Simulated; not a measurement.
# Sr_i (6-fold void) (−1) in a 56-atom cell of SrAl2S4 (Cccm), part 2 of 2

One charge state (−1) of a self-interstitial in SrAl2S4 (Cccm), run in a cell of 56 host atoms with 1 Sr put in.

Plane-wave PAW DFT, PBEsol; relaxation and single points of a defect supercell at fixed charge in a uniform background.

So far: The starting structure; Relaxation, PBEsol.

## (3) Single point on the relaxed structure

Level of this step: plane-wave PAW DFT, PBEsol; single point of a charged defect supercell on the structure relaxed with PBEsol.

Defect states can disperse in a cell of this size, so the energy is taken again at a 2×2×2 shifted mesh, on the relaxed structure. This run also reports how far each state near the gap is spread, and the spin density at the nuclei.

The sampling is now a 2×2×2 shifted mesh.

Contents of qm1_M1.point/input.yaml:

```yaml
crystal:
  checkpoint: "../qm1_M1.relax.run"
  host: checkpoint
total_charge: -1
basis:
  ecutwfc: 420
  xc_grid: 2
hamiltonian:
  xc: pbesol
kpoints:
  mp_grid: { grid: [2, 2, 2], shift: [0.5, 0.5, 0.5] }
magnetization:
  spin_polarized: true
  initial_magnetization: 1
  spin_locking: { lock_magnetization: hard }
scf:
  occupations: { method: fermi_dirac, width: 0.01 }
  max_iter: 100
output:
  forces: true
  eigenvalues: true
  charged_corrections:
    epsilon: [5.15, 4.65, 4.64]
    static_epsilon: [9.32, 8.46, 7.92]
    defect_position: [0.356364, 0.370336, 0.129664]
  eigenstates: { localisation: true }
  populations: true
  efg: {}
checkpoint:
  read: "../qm1_M1.relax.run"
  write: "../qm1_M1.point.run"
  compress: false
  write_wavefunctions: false
  write_every: 100000
```

Launch:

```sh
dft run input.yaml --threads 4 --pin off --max-ram 7536MiB --backend cpu --events-out ev --progress --plain --runs-dir out
```

Numbers of over 12 decimals in the logs are rounded to 6 here.

What it wrote:

```text
[...]
crystal.checkpoint: the structure is that of <dir>, a `relax` run, at its step 7: its result, under pbesol at a charge of -1 e; 57 atoms read, 0 with a starting moment; crystal.structure_sha256 for this input is
Sr: output.efg is read without spin–orbit coupling, which moves field gradients at and beside such atoms by some per cent and up to a factor of two; PAW files take it under magnetization.noncollinear and magnetization.spin_orbit
[...]
Crystal: 57 atoms, lattice volume = 1277.713 Å³
Basis set: ecut = 420 eV, 24919 PW (Γ), exchange–correlation on 200×162×160 points (8 copies of the dense FFT grid, shifted against one another)
Bands: 223, of which v1, the nominal top of the filled ones, is band 166 counted from 1 (165 counted from 0)
Symmetry: 1 space group operations
[...]
k-points: 4 of 8 (time reversal used)
[...]
Stability of the state it starts from, as read at its close in the collinear treatment: not read negative (Ritz values of 1 − χ₀K, real part plus size of imaginary part, from 0.80 to 1.0, by its mixing steps under no symmetry); [...]
Starting moments: Σ|m| = 1 μB on 57 of 57 sites; this step starts from the density that it was given
[...]
iter 1 solved again at ethr=1.10e-5 eV; its pass at ethr=3.10e-3 eV (dr2=3.65e-2 eV) is discarded
SCF iter   1: F=—  HF=-68212.205601 eV  |F-HF|=—  |Δ(HF+E_count)|=         —  Δρ=6.91e-4 (↑6.91e-4 ↓3.49e-4)  dr2=5.60e-2  dr2_m=1.02e-3  M=1.000 μB ∫|m|=1.050 μB  β_m=0.30  ethr=1.10e-5  ⟨swp⟩=8.8  Hψ=14629  notcnv=0
eigensolver tolerance schedule calibrated: the retry pair's looser diagonalisation under-reported the residual by θ = 0.35 (0.14/decade); [...]
[...]
SCF iter   2: F=—  HF=-68212.202310 eV  |F-HF|=—  |Δ(HF+E_count)|=   3.29e-3  Δρ=4.94e-4 (↑4.94e-4 ↓2.23e-4)  dr2=1.85e-2  dr2_m=5.64e-4  M=1.000 μB ∫|m|=1.046 μB  β_m=0.51  ethr=8.37e-6  ⟨swp⟩=4.2  Hψ=2758  notcnv=0
[...]
SCF iter  12: F=-68212.204962 eV  HF=-68212.204962 eV  |F-HF|=9.75e-10  |Δ(HF+E_count)|=   7.54e-7  Δρ=2.29e-7 (↑2.29e-7 ↓2.20e-7)  dr2=5.05e-9  dr2_m=2.64e-10  M=1.000 μB ∫|m|=1.036 μB  ethr=1.67e-12  ⟨swp⟩=9.1  Hψ=8479  notcnv=0
SCF 1 converged in 12 iterations: F = -68212.204962 eV  dr2 = 5.05e-9
[...]
SCF converged after 12 iterations
[...]
Magnetization: 1.0000 μB (166.0000 up, 165.0000 down)
Absolute magnetization: 1.0364 μB (∫|ρ↑−ρ↓|, with the PAW one-centre terms)
[...]
Per-site moments (μB) at R_I (Å): [(0.018206, 1.254998), (0.00912016, 1.268128), (0.00770954, 1.263037), [... 54 left out ...]
Free energy (F): -68212.204962 eV
[...]
Internal energy: -68212.203830 eV  (E = F + TS)
E sigma→0 (E₀):  -68212.204396 eV
Entropy (-TS):   -0.001133 eV (-0.020 meV/atom)
Fermi energy:    8.672004 (↑ 8.718938, ↓ 8.601125) eV
[...]
--- Forces (eV/Å), atoms counted from 1 ---
  atom   1  Sr    -0.02051152     0.00471978    -0.00748004
  atom   2  Sr    -0.01002700    -0.01443252     0.01693609
  [... 18 atoms left out ...]
  atom  21  Al     0.00640072     0.07168023     0.10050596
  [... 3 atoms left out ...]
  atom  25  S      0.03361236     0.01678441     0.05163859
  [... 6 atoms left out ...]
  atom  32  S      0.00476666    -0.03299002     0.01756538
  atom  33  S      0.00699928     0.01763933    -0.00531054
  [... 3 atoms left out ...]
  atom  37  S     -0.05592233    -0.04196713    -0.04338069
  [... 11 atoms left out ...]
  atom  49  S     -0.03203917     0.00286744    -0.01099994
  [... 1 atom left out ...]
  atom  51  S      0.05310509     0.00244302     0.02499972
  [... 1 atom left out ...]
  atom  53  S      0.00537346     0.00600129    -0.06193034
  atom  54  S     -0.04375630    -0.06502388    -0.02715358
  [... 2 atoms left out ...]
  atom  57  Sr     0.00712518     0.02151650    -0.02556093
  max |Σ_I F_I| component: 1.17e-5 eV/Å
--- PAW observables at the nuclei: V_zz in 10²¹ V/m², potentials from the cell's mean, atoms counted from 1 ---
  [... 40 lines on atoms farther from the defect left out ...]
  atom  21  Al V_zz =    -1.057291   η = 0.3434   by run symmetry: allowed
            electrostatic potential = -1226.908313 V   contact ρ = 10041.615507 e/Å³   contact ρ_s (e/Å³): all electrons +0.231630, valence +0.235042
  [... 6 lines on atoms farther from the defect left out ...]
  atom  25  S  V_zz =    -4.614788   η = 0.6682   by run symmetry: allowed
[...]
atom  32  S  V_zz =    -4.588158   η = 0.7455   by run symmetry: allowed
[...]
atom  33  S  V_zz =    -4.572305   η = 0.7274   by run symmetry: allowed
[...]
atom  37  S  V_zz =    -4.599663   η = 0.7790   by run symmetry: allowed
[...]
atom  49  S  V_zz =    -4.694886   η = 0.6438   by run symmetry: allowed
[...]
atom  51  S  V_zz =    -4.604546   η = 0.6710   by run symmetry: allowed
[...]
atom  53  S  V_zz =    -4.600061   η = 0.7131   by run symmetry: allowed
[...]
atom  54  S  V_zz =    -4.735568   η = 0.6870   by run symmetry: allowed
[...]
atom  57  Sr V_zz =    -1.447168   η = 0.9160   by run symmetry: allowed
[...]
F Makov-Payne    = n/a  (the rows are of the electrons' constant alone; dft place-levels tells what screens the charge)
[...]
--- Band table (eV; the first three rows and the last of 8) ---
[...]
[... further k-points left out ...]
--- Löwdin populations: 57 sites ---
  site symbol       q [e]    m [muB]
     0     Sr      8.3547     0.0308
     1     Sr      8.3308     0.0035
  [... 18 atoms left out ...]
    20     Al      2.5388     0.0230
  [... 3 atoms left out ...]
    24      S      6.5852     0.0024
  [... 6 atoms left out ...]
    31      S      6.5880     0.0021
    32      S      6.5835     0.0021
  [... 3 atoms left out ...]
    36      S      6.5877     0.0024
  [... 11 atoms left out ...]
    48      S      6.5888     0.0032
  [... 1 atom left out ...]
    50      S      6.5856     0.0032
  [... 1 atom left out ...]
    52      S      6.5875     0.0033
    53      S      6.5907     0.0036
  [... 2 atoms left out ...]
    56     Sr      8.4057     0.0003
  spilling = 0.016007 (of n_electrons = 331.000000)
```

Elapsed: 2 min, on 4 threads of Intel Xeon 6975P-C (Granite Rapids), shared host; peak memory 5.6 GiB.

The column dr2 measures how far the density is from self-consistency, as an energy; F and HF (Harris–Foulkes) agree once it is small.

Under PBEsol at a 2×2×2 shifted mesh the largest force component on this structure is 0.10 eV/Å, so it isn't at rest in these settings.

From eigenstates.tsv, first k-point; energies on the run's zero. The participation number counts the atoms that a state is spread over, of 57; bands count from 0.

| spin | band | energy (eV) | occupation | participation | largest share on | share |
| --- | --- | --- | --- | --- | --- | --- |
| down | 159 | 4.449 | 1.00 | 36.1 | S48 | 0.04 |
| down | 160 | 4.507 | 1.00 | 36.4 | S39 | 0.04 |
| down | 161 | 4.534 | 1.00 | 34.6 | S41 | 0.05 |
| down | 162 | 4.559 | 1.00 | 35.8 | S49 | 0.05 |
| down | 163 | 4.576 | 1.00 | 36.3 | S26 | 0.04 |
| down | 164 | 8.355 | 1.00 | 16.1 | Sr8 | 0.14 |
| down | 165 | 8.667 | 0.00 | 41.5 | Sr1 | 0.06 |
| down | 166 | 8.795 | 0.00 | 47.0 | Al17 | 0.04 |
| down | 167 | 8.822 | 0.00 | 46.9 | Sr2 | 0.06 |
| down | 168 | 8.839 | 0.00 | 48.5 | Sr3 | 0.04 |
| down | 169 | 8.910 | 0.00 | 49.0 | Sr2 | 0.05 |
| up | 160 | 4.502 | 1.00 | 36.4 | S39 | 0.04 |
| up | 161 | 4.527 | 1.00 | 34.9 | S41 | 0.04 |
| up | 162 | 4.552 | 1.00 | 36.3 | S49 | 0.05 |
| up | 163 | 4.569 | 1.00 | 36.4 | S26 | 0.04 |
| up | 164 | 8.324 | 1.00 | 16.2 | Sr8 | 0.14 |
| up | 165 | 8.570 | 1.00 | 38.7 | Sr4 | 0.07 |
| up | 166 | 8.759 | 0.02 | 47.7 | Al17 | 0.04 |
| up | 167 | 8.786 | 0.00 | 46.4 | Sr2 | 0.06 |
| up | 168 | 8.798 | 0.00 | 47.4 | Sr3 | 0.04 |
| up | 169 | 8.869 | 0.00 | 50.0 | Sr2 | 0.04 |
| up | 170 | 8.959 | 0.00 | 43.4 | Sr57 | 0.05 |

Valence electrons by atom (Löwdin), nearest atoms first, with the excess over far atoms of the same element, which can also hold differences between inequivalent host sites (the log counts sites from 0):

| atom | distance from the centre (Å) | electrons | excess |
| --- | --- | --- | --- |
| Sr57 | 0.29 | 8.406 | 0.061 |
| S33 | 2.87 | 6.584 | 0.018 |
| S49 | 2.91 | 6.589 | 0.023 |
| S37 | 2.97 | 6.588 | 0.022 |
| S54 | 3.03 | 6.591 | 0.025 |
| S51 | 3.14 | 6.586 | 0.020 |
| S53 | 3.27 | 6.587 | 0.022 |
| S25 | 3.28 | 6.585 | 0.020 |

The atoms' spheres hold 0.27 of the 1 μB, none over 0.03 μB.

Contact couplings A = (2/3) μ0 ge μB gN μN ρs / (2S h), for each element's most abundant magnetic isotope:

| atom | isotope | distance from the centre (Å) | contact spin density (e/Å³) | A (MHz) |
| --- | --- | --- | --- | --- |
| Al19 | 27Al | 4.59 | 0.442 | 76.3 |
| Al23 | 27Al | 4.74 | 0.417 | 72.0 |
| Al12 | 27Al | 4.85 | 0.377 | 65.1 |
| Al13 | 27Al | 4.99 | 0.374 | 64.6 |
| Al22 | 27Al | 4.77 | 0.325 | 56.1 |
| Al14 | 27Al | 3.76 | 0.309 | 53.3 |
| Al18 | 27Al | 4.58 | 0.283 | 48.8 |
| Al16 | 27Al | 5.04 | 0.253 | 43.6 |
| Al9 | 27Al | 4.86 | 0.241 | 41.6 |
| Al21 | 27Al | 3.38 | 0.232 | 40.0 |

From the caveats of place-levels on the PBEsol run of this state at a 2×2×2 shifted mesh, each cut to its opening words:

- charge −1 (1 μB): it parts from the run at its places by a charge that spreads by about 4.3 Å along one vector (1.6 Å or more is wide), by its potential at epsilon [5.15, 4.65, [...]
- charge −1 (1 μB): a band-filling correction moves a carrier to the host's band edge, which changes its energy by -0.232 eV
- charge −1 (1 μB): the host's ions (past the first shell or, of a walk that freed a part, those that it held) aren't shown at rest: they stand up to 0.147 Å off their sites, 3.44 [...]
- charge −1 (1 μB): its displacements don't fall off away from the defect: farther atoms stand 0.074 Å off the host's places
- charge −1 (1 μB): its moments are held at its close (magnetization.spin_locking), by a field of 0.029 eV a Bohr magneton, and its energy and levels are of the state that this [...]

## (4) What came out

* charge: −1
* total moment: 1.00 μB, locked in the input
* energy gained in the first finished relaxation of this state as set up: 2.21 eV, from the start as set up
* largest displacement from the places given at the start: 0.62 Å
* neighbours of Sr57: S 3.05, S 3.07, S 3.09, S 3.09, S 3.10, S 3.11, S 3.12, S 3.12 Å
* states at the filling edge: highest filled above lowest empty

**Reading.** At charge −1 the cell relaxes by 2.21 eV from its start (a figure that depends in part on that start) in its first finished relaxation; after the last one (PBEsol) atoms stand up to 0.62 Å from the places given at the start. place-levels (PBEsol) holds charge −1 at 1 μB, and puts (0/−1) at 3.83 eV (with band filling) above the valence top, with a gap of 3.80 eV. The energy fell by 2.208 eV from the randomly displaced start; against the sites as typed, Sr8 ends farthest off, by 0.62 Å, once the mean shift is taken out. Against a neutral run at the same places, place-levels reads the difference in charge as wide (4.29 Å where it is widest against the cell, wide from 1.60 Å); the carrier so read can be that of either run. Under PBEsol at a 2×2×2 shifted mesh, the highest filled level lies above the lowest empty one, over k-points or spin channels, under a smearing of 0.01 eV. Under PBEsol at a 2×2×2 shifted mesh, the place-levels run that reads this state adds a band-filling term of -0.23 eV, which it does where it finds carriers beyond a band edge of the host. Under PBEsol the spin or a carrier reads as spread out; as far as it is, those hyperfine couplings shrink as the cell grows and aren't those of a centre alone. Limits: PBEsol makes the gap too small and tends to spread out bound carriers; force components of up to 0.10 eV/Å remain in a run at the final settings.

[Logs are printed without paths, hosts, clocks, repeated set-up lines and the standing remarks that a program may print on its own settings, such as how far it seeks lower states.]

[Hosts, paths, dates, database ids (printed as entryN), source tags and the programs' standing remarks are cut or masked in the printed files.]

[A defect's name tells the site on which it was built; relaxed atoms can leave that site.]

[For some hosts the program warned that the k-mesh of the response run may be too coarse for force constants and the static dielectric constant; such warnings are not shown here.]
